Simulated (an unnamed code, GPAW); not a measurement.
# Accuracy in the optics of TiBr (model structure), part 2 of 2

Aim: to see which settings the spectrum of TiBr (model structure) depends on. The structure is a model built here, which may or may not match a known phase. The cell is first relaxed with the unnamed code.

GPAW 26.7.0; DFT, PBE, plane-wave PAW (GPAW data sets), scalar-relativistic, RPA, optical limit.

So far. Step 3 (Ground state): There are states at the Fermi level within the smearing, so the occupations stay smeared and the carriers get a Drude term. Step 6 (Fewer bands): Against step 5 (now bands 32), the peak absorbance goes from 16.0 % to 15.2 %.

### Step 8. Broadening, 0.3 eV

The broadening is typed; it stands in for lifetimes and for the finite mesh, and it sets peak heights.

This step: DFT, PBE, plane-wave PAW (GPAW data sets), scalar-relativistic, RPA, optical limit (GPAW 26.7.0).

Input file df.py:

```python
from gpaw.response.df import DielectricFunction

df = DielectricFunction('full.gpw', frequencies={'type': 'nonlinear', 'domega0': 0.03, 'omega2': 8},
                        ecut=30,
                        eta=0.3,
                        nbands=59,
                        truncation='2D',
                        rate=0.1,
                        txt='df.txt')
for direction in ['x']:
    df.get_polarizability(xc='RPA', direction=direction, filename=f'df_{direction}.csv')
```

Run with:

```
$ OMP_NUM_THREADS=1 python df.py
```

Numbers of over 12 decimals in the logs are rounded to 6 here.

The program printed:

```text
Using integrator: PointIntegrator
NonLinearFrequencyDescriptor(from 0.000 to 77.231 eV, 516 points)
Nonperiodic BCs:  [False False  True]
Using integrator: PointIntegrator
NonLinearFrequencyDescriptor(from 0.000 to 77.231 eV, 516 points)
Nonperiodic BCs:  [False False  True]
Using integrator: PointIntegrator

Calculating chi0 body with:
    Ground state adapter containing:
    Number of spins: 1
    Number of kpoints: 900
    Number of irreducible kpoints: 91
    Number of completely occupied states: 17
    Number of partially occupied states: 21

[...]
Integral kind: spectral function wings

Calculating drude chi0 with:
    Number of frequency points:516
    Plasma frequency decay rate: 0.1 eV

    Ground state adapter containing:
    Number of spins: 1
    Number of kpoints: 900
    Number of irreducible kpoints: 91
    Number of completely occupied states: 17
    Number of partially occupied states: 21

Symmetries of q_c:
    Direct symmetries (Uq -> q): 6
    Indirect symmetries (TUq -> q): 6
In total 12 allowed symmetries.

91 groups of equivalent kpoints. 89.888889% reduction.

Integral kind: intraband
Plasma frequency:
[[0.98-0.j 0.  -0.j 0.  -0.j]
 [0.  -0.j 0.98-0.j 0.  -0.j]
 [0.  -0.j 0.  -0.j 0.03+0.j]]
```

Read-outs, printed or worked out from the files:

| Item | Value |
| --- | --- |
| strongest absorbance peak | 10.56 eV |
| peak absorbance | 14.35 % |

The absorbance of the free sheet has structure finer than the step of the table below, so its rows give means over 0.5 eV, whole bins alone (the curve runs from 0.305 to 15.7 eV). Peaks (eV: height): base run 1.35: 13.4, 3.34: 15.2, 3.85: 12.4, 7.10: 10.8, 8.89: 13.6, 10.45: 16.0, 13.00: 11.9; broadening, 0.3 eV 1.42: 8.94, 3.38: 11.4, 6.99: 9.87, 10.59: 14.3.

The runs together. The absorbance of the free sheet by photon energy; means over each step:

| photon energy (eV) | base run (%) | broadening, 0.3 eV (%) |
| --- | --- | --- |
| 1.0 | 7.34 | 6.34 |
| 1.5 | 10.2 | 8.32 |
| 2.0 | 5.15 | 6.14 |
| 2.5 | 5.60 | 6.42 |
| 3.0 | 10.2 | 9.43 |
| 3.5 | 12.3 | 11.1 |
| 4.0 | 11.4 | 10.5 |
| 4.5 | 8.64 | 8.97 |
| 5.0 | 7.47 | 8.00 |
| 5.5 | 7.60 | 7.86 |
| 6.0 | 7.81 | 8.17 |
| 6.5 | 9.82 | 9.37 |
| 7.0 | 10.4 | 9.76 |
| 7.5 | 7.83 | 8.52 |
| 8.0 | 7.62 | 8.51 |
| 8.5 | 11.1 | 10.6 |
| 9.0 | 12.1 | 11.3 |
| 9.5 | 9.70 | 10.6 |
| 10.0 | 12.5 | 12.3 |
| 10.5 | 15.5 | 14.2 |
| 11.0 | 14.7 | 13.8 |
| 11.5 | 11.9 | 12.0 |
| 12.0 | 10.4 | 10.8 |
| 12.5 | 10.2 | 10.5 |
| 13.0 | 11.5 | 11.1 |
| 13.5 | 10.9 | 10.8 |
| 14.0 | 10.3 | 10.2 |
| 14.5 | 9.49 | 9.44 |
| 15.0 | 8.42 | 8.67 |

The strongest peak goes from 10.4 to 10.6 eV.

### Step 9. Local-field cutoff, 15 eV

Local fields come from the short-wavelength part of the response; the cutoff sets how many plane waves describe it.

Input file df.py:

```python
from gpaw.response.df import DielectricFunction

df = DielectricFunction('full.gpw', frequencies={'type': 'nonlinear', 'domega0': 0.03, 'omega2': 8},
                        ecut=15,
                        eta=0.1,
                        nbands=59,
                        truncation='2D',
                        rate=0.1,
                        txt='df.txt')
for direction in ['z']:
    df.get_polarizability(xc='RPA', direction=direction, filename=f'df_{direction}.csv')
```

Run with:

```
$ OMP_NUM_THREADS=1 python df.py
```

The program printed:

```text
Using integrator: PointIntegrator
NonLinearFrequencyDescriptor(from 0.000 to 77.231 eV, 516 points)
Nonperiodic BCs:  [False False  True]
Using integrator: PointIntegrator
NonLinearFrequencyDescriptor(from 0.000 to 77.231 eV, 516 points)
Nonperiodic BCs:  [False False  True]
Using integrator: PointIntegrator

Calculating chi0 body with:
    Ground state adapter containing:
    Number of spins: 1
    Number of kpoints: 900
    Number of irreducible kpoints: 91
    Number of completely occupied states: 17
    Number of partially occupied states: 21

[...]
Integral kind: spectral function wings

Calculating drude chi0 with:
    Number of frequency points:516
    Plasma frequency decay rate: 0.1 eV

    Ground state adapter containing:
    Number of spins: 1
    Number of kpoints: 900
    Number of irreducible kpoints: 91
    Number of completely occupied states: 17
    Number of partially occupied states: 21

Symmetries of q_c:
    Direct symmetries (Uq -> q): 6
    Indirect symmetries (TUq -> q): 6
In total 12 allowed symmetries.

91 groups of equivalent kpoints. 89.888889% reduction.

Integral kind: intraband
Plasma frequency:
[[0.98-0.j 0.  -0.j 0.  -0.j]
 [0.  -0.j 0.98-0.j 0.  -0.j]
 [0.  -0.j 0.  -0.j 0.03+0.j]]
```

The local-field cutoff is low, so local fields may not be converged.

The Im polarisability per area has structure finer than the step of the table below, so its rows give means over 0.5 eV, whole bins alone (the curve runs from 0.305 to 15.7 eV). Peaks (eV: height): base run 10.88: 0.346, 13.43: 0.459; local-field cutoff, 15 eV 5.77: 0.129, 10.81: 0.315, 13.60: 0.470.

The runs together. The Im polarisability per area by photon energy; means over each step:

| photon energy (eV) | base run (Å) | local-field cutoff, 15 eV (Å) |
| --- | --- | --- |
| 1.0 | 0.00258 | 0.00268 |
| 1.5 | 0.00318 | 0.00402 |
| 2.0 | 0.00397 | 0.00441 |
| 2.5 | 0.00588 | 0.00558 |
| 3.0 | 0.0120 | 0.0106 |
| 3.5 | 0.0127 | 0.0109 |
| 4.0 | 0.0130 | 0.0113 |
| 4.5 | 0.0241 | 0.0222 |
| 5.0 | 0.0499 | 0.0541 |
| 5.5 | 0.0654 | 0.0915 |
| 6.0 | 0.112 | 0.115 |
| 6.5 | 0.0809 | 0.0849 |
| 7.0 | 0.0879 | 0.0835 |
| 7.5 | 0.0838 | 0.0757 |
| 8.0 | 0.0704 | 0.0688 |
| 8.5 | 0.115 | 0.118 |
| 9.0 | 0.130 | 0.137 |
| 9.5 | 0.203 | 0.198 |
| 10.0 | 0.253 | 0.251 |
| 10.5 | 0.271 | 0.261 |
| 11.0 | 0.323 | 0.294 |
| 11.5 | 0.290 | 0.271 |
| 12.0 | 0.247 | 0.249 |
| 12.5 | 0.304 | 0.312 |
| 13.0 | 0.378 | 0.378 |
| 13.5 | 0.448 | 0.457 |
| 14.0 | 0.401 | 0.415 |
| 14.5 | 0.427 | 0.411 |
| 15.0 | 0.428 | 0.372 |

### Step 10. Outcome

```yaml
strongest_absorbance_peak: 10.4 eV
peak_absorbance: 16.0 %
```

In words: In the base run the highest peak of the absorbance, the carriers’ rise at the lowest energies apart, is 16.0 % of normally incident light, at 10.43 eV (E ∥ x, up to 16 eV). The carriers' damping of 0.1 eV is typed, not computed; it shapes the response at the lowest energies. The run has no spin polarisation; magnetic order or correlation, untested here, could change the spectrum. The sum runs over mesh points, so small or evenly spaced maxima can still be ripples of the mesh. The curves end at 16 eV, about where the summed bands run out. GPAW gives the polarisability directly, with the Coulomb interaction cut off across the sheet. In this version of GPAW the matrix elements of the optical limit are incomplete, which can lower ε − 1 by up to a tenth where first-row anions or d states rule, and shift it by more in d metals. GPAW's carrier term has the form −ωp²/(ω + i·rate)², which damps like twice the rate and fails at low energy, so the curves leave the lowest energies out.

[Machine, clock and banner lines and Python warnings are left out of the logs.]

[Logs are printed without paths, hosts, clocks, repeated set-up lines and the standing remarks that a program may print on its own settings, such as how far it seeks lower states.]

[Hosts, paths, dates, database ids (printed as entryN), source tags and the programs' standing remarks are cut or masked in the printed files.]
